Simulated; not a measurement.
# Angle-resolved view of trilayer H-TaS2

How far below the vacuum do the levels of trilayer H-TaS2 lie, and where along the normal do they sit? The plain 1×1 cell leaves out the charge-density wave that the real sheet forms.

Program: an electronic-structure code. Level of theory: DFT, PBEsol, plane-wave PAW, default files, scalar-relativistic, in the first sound run; inputs show where later runs differ. Results are calculated unless marked as measured.

This is a report of a sequence of runs, with most program output left out.

### Step 1. The starting structure

Symmetry: R3m, No. 160, trigonal system. Conventional cell: a = 3.338 Å, b = 3.338 Å, c = 18.985 Å, α = 90.00°, β = 90.00°, γ = 120.00°. Ta has 6 S at 2.47 Å nearest. S has 3 Ta at 2.47 Å nearest. S has 3 Ta at 2.47 Å nearest. Farther neighbours and most contacts between anions are not listed.

### Step 2. The crystal that the slab is cut from

The crystal itself, as given and without relaxation, is the reference for what the surface changes.

File input.yaml:

```yaml
crystal:
  lattice:
    - [1.6688130158, 0.9634896439, 6.328413583]
    - [-1.6688130158, 0.9634896439, 6.328413583]
    - [0.0, -1.9269792878, 6.328413583]
  atoms:
    - { symbol: Ta, position: [0.16674899, 0.16674899, 0.16674899] }
    - { symbol: S, position: [0.41844593, 0.41844593, 0.41844593] }
    - { symbol: S, position: [0.58180508, 0.58180508, 0.58180508] }
kpoints:
  mp_grid: { grid: [8, 8, 8] }
scf:
  occupations: { method: fermi_dirac, width: 0.05 }
  n_extra_bands: 4
hamiltonian:
  xc: pbesol
  pseudopotentials: { kind: paw }
output:
  forces: true
  stress: true
```

Launch:

```sh
dft run input.yaml --threads 4 --pin off --max-ram 12288MiB --backend cpu --events-out ev --progress --plain --runs-dir out
```

The job ended after 1.8 s (4 threads of Arm Neoverse V1, shared host; peak memory 0.4 GiB).

This run has no spin polarisation although its electron count is odd.

Numbers from this step:

```
free energy             : -11579.6224 eV
energy at zero smearing : -11579.6103 eV
smearing term TS        : 0.02414 eV
Fermi energy            : 8.742 eV
symmetry operations     : 6
pressure                : -2.669 GPa
```

At -2.7 GPa the cell is away from the equilibrium volume of this level: left free, it would shrink.

### Step 3. Relaxing the atoms

System of this step: TaS2. The cell holds 9 atoms: 6 S and 3 Ta. Its edges and angles: a = 3.338 Å, b = 3.338 Å, c = 30.758 Å, α = 90.0°, β = 90.0°, γ = 120.0°. It derives from TaS2. How the cell was made: sheets cut from a layered crystal; 3 sheets. Regions: L1, 1 atom (1 S); L2, 1 atom (1 Ta); L3, 1 atom (1 S); mid, 1 atom (1 Ta); rest, 5 atoms (4 S and 1 Ta). Vacuum lies along c.

The cut or typed positions aren't at rest, and spectra shift with geometry, so the relaxation comes first. A dispersion term is on, which sets the spacing of the sheets.

File input.yaml:

```yaml
crystal:
  lattice:
    - [3.337626032, 0.0, 0.0]
    - [-1.668813016, 2.890468932, 0.0]
    - [0.0, 0.0, 30.7582399573]
  atoms:
    - { symbol: S, position: [0.333333333, 0.666666667, 0.756162901] }
    - { symbol: Ta, position: [0.666666667, 0.333333333, 0.705773588], spin: -0.6 }
    - { symbol: S, position: [0.333333333, 0.666666667, 0.655330968] }
    - { symbol: S, position: [0.666666667, 0.333333333, 0.550415967] }
    - { symbol: Ta, position: [0.0, 0.0, 0.500026653], spin: 0.6 }
    - { symbol: S, position: [0.666666667, 0.333333333, 0.449584033] }
    - { symbol: S, position: [0.0, 0.0, 0.344669032] }
    - { symbol: Ta, position: [0.333333333, 0.666666667, 0.294279719], spin: -0.6 }
    - { symbol: S, position: [0.0, 0.0, 0.243837099] }
magnetization:
  spin_polarized: true
kpoints:
  mp_grid: { grid: [12, 12, 1] }
scf:
  occupations: { method: fermi_dirac, width: 0.05 }
  n_extra_bands: 9
hamiltonian:
  xc: pbesol
  pseudopotentials: { kind: paw }
  dispersion: d3bj
output:
  forces: true
  write_potential: true
  volumetric_format: []
relax:
  f_tol: 0.03
  max_steps: 45
```

Elapsed: 2.2 min, on 4 threads; peak memory 0.93 GiB.

Relaxation path:

```csv
step,energy less that of the first step (eV),largest force component (eV/Å)
1,0.0000,0.1550
2,-0.0749,0.1503
3,-0.1393,0.1048
4,-0.1689,0.0800
5,-0.1725,0.0655
6,-0.1736,0.0037
7,-0.1736,0.0037
```

Forces are held to the 6 operations that the run works with; a distortion that breaks them can't arise in this run.

The atoms that moved most (Å):

```csv
atom,dx,dy,dz,length
S1,0.000,0.000,-0.607,0.607
S9,0.000,0.000,0.604,0.604
Ta8,0.000,0.000,0.602,0.602
Ta2,0.000,0.000,-0.600,0.600
S7,0.000,0.000,0.585,0.585
S3,0.000,0.000,-0.584,0.584
S4,0.000,0.000,-0.016,0.016
S6,0.000,0.000,0.013,0.013
```

This step gave:

* free energy: -34741.8009 eV
* energy at zero smearing: -34741.7726 eV
* smearing term TS: 0.05657 eV
* Fermi energy: 3.081 eV
* work function, upper face: 6.057 eV
* work function, lower face: 6.057 eV

Moves this large partly reflect the lattice, which isn't this functional's own: the parent crystal stands at -2.7 GPa.

### Step 4. Layer-resolved bands, DOS and potential

The main run: bands along the zone's path, each state's share in the top and middle regions, the DOS and the planar potential.

File input.yaml:

```yaml
crystal:
  lattice:
    - [3.337626032, 0.0, 0.0]
    - [-1.668813016, 2.890468932, 0.0]
    - [0.0, 0.0, 30.7582399573]
  atoms:
    - { symbol: S, position: [0.3333333333, 0.6666666667, 0.7364172074] }
    - { symbol: Ta, position: [0.6666666667, 0.3333333333, 0.6862814744], spin: -0.6 }
    - { symbol: S, position: [0.3333333333, 0.6666666667, 0.6363582767] }
    - { symbol: S, position: [0.6666666667, 0.3333333333, 0.5499009415] }
    - { symbol: Ta, position: [0.0, 0.0, 0.500116376], spin: 0.6 }
    - { symbol: S, position: [0.6666666667, 0.3333333333, 0.4500039417] }
    - { symbol: S, position: [0.0, 0.0, 0.3636796599] }
    - { symbol: Ta, position: [0.3333333333, 0.6666666667, 0.3138551844], spin: -0.6 }
    - { symbol: S, position: [0.0, 0.0, 0.2634668979] }
magnetization:
  spin_polarized: true
kpoints:
  mp_grid: { grid: [12, 12, 1] }
scf:
  occupations: { method: fermi_dirac, width: 0.05 }
  n_extra_bands: 11
hamiltonian:
  xc: pbesol
  pseudopotentials: { kind: paw }
output:
  forces: true
  write_potential: true
  volumetric_format: []
  efg: { contact_densities: true }
  dos:
    projected: true
    de: 0.05
    e_range: [-30, 12]
    method: { smearing: { sigma: 0.15, scheme: gaussian } }
  eigenstates:
    kpoints:
      - [0.33333333, 0.33333333, 0.0]
      - [0.31666667, 0.31666667, 0.0]
      - [0.3, 0.3, 0.0]
      - [0.28333333, 0.28333333, 0.0]
      - [0.26666667, 0.26666667, 0.0]
      - [0.25, 0.25, 0.0]
      # [... 40 more points ...]
      - [0.36666667, 0.26666667, 0.0]
      - [0.35, 0.3, 0.0]
    e_range: [-8.0, 4.0]
    unfold:
      supercell_matrix: [[1, 0, 0], [0, 1, 0], [0, 0, 1]]
      layers:
        axis: 3
        edges: [0.133421, 0.338741, 0.424844, 0.57504, 0.661319, 0.866463]
```

It took 2.1 min on 4 threads; peak memory 1.1 GiB.

This step gave:

```yaml
free_energy: -34738.7863 eV
energy_at_zero_smearing: -34738.7581 eV
zero_of_energy: Fermi level
share_of_occupied_states_in_no_projected_shell: 0.0122 of the occupied states in the window
dos_at_the_fermi_level: 6.951 states/eV/cell
```

A(k,E), total, spin up over k along the path and E. Zero: Fermi level.

Ten even steps from '_' (0.0 eV⁻¹) to '@' (11.9 eV⁻¹), each cell a mean:
```
____::--::----++%%@@@@@@@@@@@@%%%%####++--..______..==::____
..--::____..::::..____________________________________::--..
--________________________________________________________--
______________________::::::..______________________________
__________________::--::....--::____________________________
====::__________==::__________..==..__________________::====
____::====--====__________________----..________::====..____
__________............................--========::__________
________::------::::::......::......::::..::::....__________
----==--::________..++%%@@%%++--....::++**********======----
..________..======**==..__..--++****==::........::--..____..
::::..::====--==##****%%@@@@**++++--==--..________..--::..::
::--++**------==::::==::....==--::::....--==========++++--::
====--::..::--..::--__________::--..----::::..::......--====
====----====::==::______________..==--------------------====
..__..--==----::..______________..::--::----====----..____..
%%%%##------::....__............__..::::__________..--++%%%%
____..................................::----..__..::==--..__
__________________................________..------::________
____________________________________________________________
____________________________________________________________
____________________________________________________________
```
Columns: k along the path (Å⁻¹) from 0 to 2.97; rows upwards: E (eV) from -7.7 to 3.28.

A(k,E), total, spin dn over k along the path and E. Zero: Fermi level.

Values in eV⁻¹, 12 rows by 16 columns, each cell a mean:
```
1.1 2.9 2.6 4.0 6.3 6.2 6.6 6.2 6.1 5.2 3.5 1.0 0.2 1.1 3.1 1.1
2.1 0.1 0.1 0.2 0.2 0.3 1.3 0.7 0.2 0.1 0.1 0.1 0.1 0.1 0.1 2.1
2.2 0.2 0.1 0.1 1.1 2.9 1.9 2.5 2.2 0.2 0.1 0.1 0.1 0.1 0.2 2.3
1.1 3.0 3.0 3.1 2.5 1.1 1.0 1.1 1.4 3.1 2.2 1.8 2.7 3.0 3.0 1.0
0.2 0.6 2.6 3.2 2.8 2.2 2.0 2.0 2.1 2.4 2.8 3.4 2.7 1.2 0.4 0.2
3.1 2.7 1.1 2.9 3.6 5.4 6.0 5.9 5.2 4.9 4.5 4.6 4.3 4.8 3.1 3.1
3.2 4.7 5.2 4.3 5.7 6.4 6.9 7.0 5.2 4.2 3.4 3.0 3.0 3.4 5.1 3.3
5.1 4.6 3.9 3.4 3.1 1.2 0.2 0.3 2.8 3.4 3.9 3.4 3.7 3.3 3.9 5.1
4.3 3.5 4.2 4.5 1.8 0.9 0.5 0.7 1.1 3.0 2.9 3.3 3.3 3.4 3.3 4.3
3.3 3.2 2.4 1.4 1.8 1.3 1.6 1.5 1.7 1.9 2.8 3.0 2.0 2.7 3.6 3.5
0.1 0.1 0.1 0.1 0.2 1.0 1.1 1.1 0.5 0.1 0.1 0.4 1.2 0.6 0.1 0.1
0.0 0.0 0.0 0.0 0.0 0.0 0.0 0.0 0.0 0.0 0.0 0.0 0.0 0.0 0.0 0.0
```
Columns: k along the path (Å⁻¹) from 0 to 2.97; rows upwards: E (eV) from -7.7 to 3.28.

A(k,E), top over k along the path and E. Zero: Fermi level.

Values in eV⁻¹, 12 rows by 16 columns, each cell a mean:
```
0.6 1.6 1.4 2.0 3.2 3.0 3.3 3.0 3.2 2.6 1.9 0.5 0.1 0.6 1.7 0.6
1.2 0.1 0.1 0.1 0.1 0.1 0.3 0.2 0.1 0.1 0.0 0.0 0.0 0.0 0.1 1.2
1.2 0.1 0.0 0.1 0.5 1.3 1.0 1.2 1.0 0.1 0.0 0.0 0.0 0.0 0.1 1.3
0.6 1.7 1.6 1.6 1.2 0.4 0.4 0.4 0.6 1.6 1.0 0.8 1.4 1.7 1.7 0.6
0.1 0.2 1.0 1.3 1.2 1.0 1.0 1.0 0.9 0.9 1.3 1.5 1.0 0.3 0.1 0.1
1.3 1.3 0.6 1.4 1.8 2.3 2.6 2.6 2.4 2.3 2.0 2.1 2.0 2.2 1.4 1.3
1.0 1.8 2.1 1.6 2.3 3.0 3.3 3.3 2.2 1.5 1.4 1.2 1.3 1.4 2.1 1.0
2.8 2.1 1.8 1.6 1.5 0.5 0.1 0.1 1.3 1.6 1.8 1.8 1.8 1.6 1.7 2.7
1.7 1.5 1.7 2.1 0.8 0.4 0.2 0.3 0.5 1.3 1.1 1.2 1.2 1.3 1.5 1.7
0.9 1.0 0.9 0.4 0.8 0.8 0.9 0.9 0.9 0.8 1.1 1.2 0.8 1.1 1.1 1.0
0.0 0.0 0.0 0.0 0.1 0.3 0.3 0.3 0.2 0.0 0.0 0.1 0.3 0.2 0.0 0.0
0.0 0.0 0.0 0.0 0.0 0.0 0.0 0.0 0.0 0.0 0.0 0.0 0.0 0.0 0.0 0.0
```
Columns: k along the path (Å⁻¹) from 0 to 2.97; rows upwards: E (eV) from -7.7 to 3.28.

A(k,E), middle over k along the path and E. Zero: Fermi level.

Ten even steps from '0' (0.0 eV⁻¹) to '9' (7.8 eV⁻¹), each cell a mean:
```
002322357889998777653100014200
132001221000000000000000000231
300000000000000000000000000003
000000000002221000000000000000
000000000221112200000000000000
442000003200000131000000000244
002433340000000003310000244100
000011111111111111134444200000
000013221110000000121222100000
333310000158885212245555433333
000001344640003565421111231000
122245347558986554431000012211
224532232242124312123444445432
443112312300000231242222211333
444333232000000024211222222234
100243321000000012333343320001
776322100011111100120000123477
112221221000000002223210013311
000000001111011110000233320000
000000000001110000000000000000
000000000000000000000000000000
000000000000000000000000000000
```
Columns: k along the path (Å⁻¹) from 0 to 2.97; rows upwards: E (eV) from -7.7 to 3.28.

Peaks of A(k,E) at the labelled points: for each region the eleven nearest the zero at most, each over 6 % of that point's highest, and the highest may be left out; weight and spread sum the levels within three half widths or 0.3 eV, so near peaks share levels. Peaks of the spectral function, the first 40 of 89 rows:

```csv
point,weight on,E (eV),A (1/eV),weight near the peak,rms spread of levels (eV)
K,total,-5.1,30.99,10,0.139
K,total,-4.84,30.17,10,0.143
K,total,-4.12,23.48,6,0.064
K,total,-4,16.88,6,0.064
K,total,-3.58,21.62,6,0.084
K,total,-3.42,14.97,6,0.084
K,total,-2.72,37.7,6,0.007
K,total,-1.7,17.5,6,0.06
K,total,-1.6,21.77,6,0.06
K,total,0.68,37.18,6,0.009
K,total,2.26,36.93,6,0.009
K,top,-5.1,5.432,2.109,0.129
K,top,-4.84,8.423,2.099,0.128
K,top,-3.98,7.935,1.403,0.048
K,top,-3.56,3.378,1.611,0.07
K,top,-3.4,7.687,1.611,0.07
K,top,-2.72,5.285,0.82,0.002
K,top,-1.72,7.805,1.35,0.025
K,top,0.68,10.75,1.722,0
K,top,2.28,10.71,1.716,0.001
K,middle,-5.16,12.56,2.228,0.026
K,middle,-4.84,9.897,2.16,0.119
K,middle,-4.14,10.64,1.848,0.034
K,middle,-3.56,8.002,1.715,0.067
K,middle,-3.42,3.117,1.715,0.067
K,middle,-2.72,11.04,1.79,0.007
K,middle,-1.62,9.195,1.637,0.029
K,middle,0.68,12.43,1.96,0.002
K,middle,2.26,12.23,1.989,0.001
Γ,total,-2.56,60.88,14,0.098
Γ,total,-2.3,15.67,10,0.1
Γ,total,-1.36,66.48,14,0.041
Γ,total,-0.3,12.93,2,0
Γ,total,0.94,12.72,2,0
Γ,total,1.44,13.38,4,0.139
Γ,total,1.72,13.36,4,0.139
Γ,total,3.16,45.84,20,0.12
Γ,total,3.28,41.83,20,0.12
Γ,total,3.34,41.17,20,0.12
Γ,top,-5.68,4.274,0.676,0
```

The DOS has structure finer than the step of the table below, so its rows give means over 0.5 eV, whole bins alone (the curve runs from -16.1 to 3.08 eV). Peaks (eV: height): total -12.03: 12.7, -3.92: 9.52, -2.83: 12.3, -1.32: 9.13; S 3p -4.53: 4.93, -3.92: 6.05, -2.83: 8.59, -1.32: 7.64; Ta 5d -11.93: 2.12, -3.92: 2.29, -2.83: 3.25, -0.12: 5.93; S 3s -12.03: 10.3; Ta 6s -13.62: 0.583, -5.33: 0.535, -4.03: 0.380, -0.23: 0.131.

* holds the states left over by the projection beside any projected weight of its own. The DOS by E, zero at the Fermi level; means over each step; values in states/eV/cell:

```csv
E (eV),total,S 3p,Ta 5d,S 3s,Ta 6s,Ta 6p*
-15.0,0,0,0,0,1.3e-6,0
-14.5,0.0971,0.00134,2.2e-4,0.0566,0.0387,1.4e-4
-14.0,1.13,0.0329,0.00867,0.678,0.407,0.00410
-13.5,1.92,0.0801,0.0444,1.24,0.541,0.0150
-13.0,2.76,0.119,0.141,2.00,0.460,0.0313
-12.5,7.29,0.232,0.680,5.94,0.333,0.0886
-12.0,10.2,0.152,1.61,8.31,0.0539,0.0690
-11.5,0.593,0.00399,0.112,0.475,4.2e-4,0.00196
-11.0,0,0,0,0,0,0
-10.5,0,0,0,0,0,0
-10.0,0,0,0,0,0,0
-9.5,0,0,0,0,0,0
-9.0,0,0,0,0,0,0
-8.5,0,0,0,0,0,0
-8.0,0,0,0,0,0,0
-7.5,0,0,0,0,0,0
-7.0,0,0,0,0,0,0
-6.5,0.0613,0.0384,0.0153,0.00407,0.00301,5.8e-4
-6.0,1.45,0.942,0.283,0.0659,0.136,0.0209
-5.5,5.45,3.51,1.21,0.181,0.469,0.0854
-5.0,5.89,3.69,1.60,0.161,0.358,0.0813
-4.5,6.50,4.36,1.46,0.310,0.260,0.111
-4.0,7.76,4.98,1.83,0.495,0.304,0.156
-3.5,6.33,4.11,1.64,0.342,0.121,0.129
-3.0,8.98,6.24,2.38,0.142,0.0416,0.171
-2.5,8.09,5.52,2.26,0.0841,0.0363,0.185
-2.0,6.81,4.76,1.82,0.0384,0.0275,0.169
-1.5,8.50,6.89,1.21,0.198,0.0245,0.176
-1.0,4.93,4.24,0.454,0.129,0.00748,0.0972
-0.5,3.20,1.42,1.55,0.0543,0.0500,0.120
0.0,6.58,1.52,4.66,0.0865,0.0731,0.232
0.5,2.46,0.535,1.81,0.0400,0.0138,0.0672
1.0,0.754,0.210,0.495,0.0234,0.00261,0.0228
1.5,0.242,0.0755,0.143,0.0134,0.00363,0.00644
2.0,0.0893,0.00653,0.0709,9.5e-4,0.00758,0.00335
2.5,1.37,0.240,0.990,0.00927,0.0618,0.0671
```

This run's widths, added to any smearing of the DOS itself: Gaussian 0.2 eV, Lorentzian 0.05 eV. Table of intensity by binding energy, zero at the Fermi level; values in % of the maximum within 13 eV:

```csv
binding energy (eV),21.2 eV,100 eV,1486.7 eV,5414.7 eV,8047.8 eV
-1.0,0.447,0.273,0.203,0.169,0.146
-0.5,1.11,0.578,0.525,0.454,0.390
0.0,50.8,18.9,25.8,23.7,20.3
0.5,30.3,15.8,13.9,11.7,10.0
1.0,35.8,35.9,11.9,6.88,5.82
1.5,73.7,71.4,24.8,15.4,13.0
2.0,65.4,50.0,24.6,17.9,15.0
2.5,73.4,52.7,28.8,21.5,18.2
3.0,84.5,62.2,33.4,24.8,21.0
3.5,58.8,46.1,25.7,20.2,17.8
4.0,75.3,64.2,32.9,25.8,23.3
4.5,57.3,46.4,24.2,18.8,16.9
5.0,53.4,38.6,22.7,18.4,16.6
5.5,43.6,31.7,19.3,15.9,14.8
6.0,10.2,7.36,4.78,3.96,3.75
6.5,0.890,0.661,0.432,0.356,0.328
7.0,0.324,0.271,0.167,0.139,0.129
7.5,0.212,0.193,0.124,0.106,0.0992
8.0,0.154,0.158,0.107,0.0943,0.0898
8.5,0.119,0.143,0.104,0.0946,0.0913
9.0,0.0949,0.143,0.112,0.105,0.103
9.5,0.0780,0.159,0.134,0.129,0.128
10.0,0.0655,0.200,0.181,0.178,0.178
10.5,0.0559,0.301,0.287,0.285,0.286
11.0,-,0.601,0.592,0.594,0.596
11.5,-,4.19,4.16,4.19,4.18
12.0,-,97.2,97.0,96.9,96.8
12.5,-,55.7,60.1,61.8,63.0
13.0,-,18.4,20.1,21.7,22.9
13.5,-,11.8,12.8,14.5,15.8
14.0,-,6.40,7.36,8.70,9.67
14.5,-,0.538,0.683,0.799,0.879
15.0,-,0.161,0.166,0.177,0.185
15.5,-,0.105,0.105,0.110,0.114
16.0,-,0.0774,0.0756,0.0779,0.0801
```

Maxima picked by a test of local sharpness, so broad peaks and shoulders can be missing; peaks within 0.45 eV of a curve's cut are left out. Valence peaks, by row:

```csv
photon energy (eV),binding energy (eV),height (% of the maximum within 13 eV),main shell,its share (%)
21.2,4.6,60.8,S 3p,54.77
21.2,3.95,79.15,S 3p,54.14
21.2,2.85,100,S 3p,53.03
21.2,2.4,74.36,S 3p,49.96
21.2,1.5,74.16,S 3p,72.62
21.2,0.2,91.05,Ta 5d,83.92
100,12.05,100,S 3s,91.61
100,4.55,47.94,S 3p,81.77
100,3.95,67.93,S 3p,77.3
100,2.85,73.11,S 3p,83.21
100,1.5,71.88,S 3p,90.45
100,0.2,35.73,Ta 5d,50.95
1487,12.05,100,S 3s,84.13
1487,4.6,25.21,Ta 5d,58.05
1487,3.95,34.48,Ta 5d,54.65
1487,2.85,39.44,Ta 5d,64.38
1487,2.4,29.32,Ta 5d,68.04
1487,1.9,25.15,Ta 5d,62.81
1487,1.5,24.98,S 3p,47.97
1487,0.2,45.65,Ta 5d,90.14
5415,12.05,100,S 3s,84.89
5415,4.6,19.39,Ta 5d,71.51
5415,3.95,26.96,Ta 5d,65.4
5415,2.85,29.21,Ta 5d,83.19
5415,2.4,22.07,Ta 5d,86.02
5415,0.2,41.64,Ta 5d,93.85
8048,12.05,100,S 3s,86.99
8048,5,16.67,Ta 5d,69.05
8048,4.55,17.18,Ta 5d,65.87
8048,3.95,24.25,Ta 5d,61.45
8048,2.85,24.71,Ta 5d,83.5
8048,2.4,18.63,Ta 5d,86.39
8048,0.2,35.73,Ta 5d,92.68
```

(Continued in part 2 of 2.)

[Logs are printed without paths, hosts, clocks, repeated set-up lines and the standing remarks that a program may print on its own settings, such as how far it seeks lower states.]

[Hosts, paths, dates, database ids (printed as entryN), source tags and the programs' standing remarks are cut or masked in the printed files.]

[Maps of the electrostatic potential energy from the program leave out the sawtooth potential of an applied field or a dipole correction, so their vacuum need not be flat; work functions include it.]
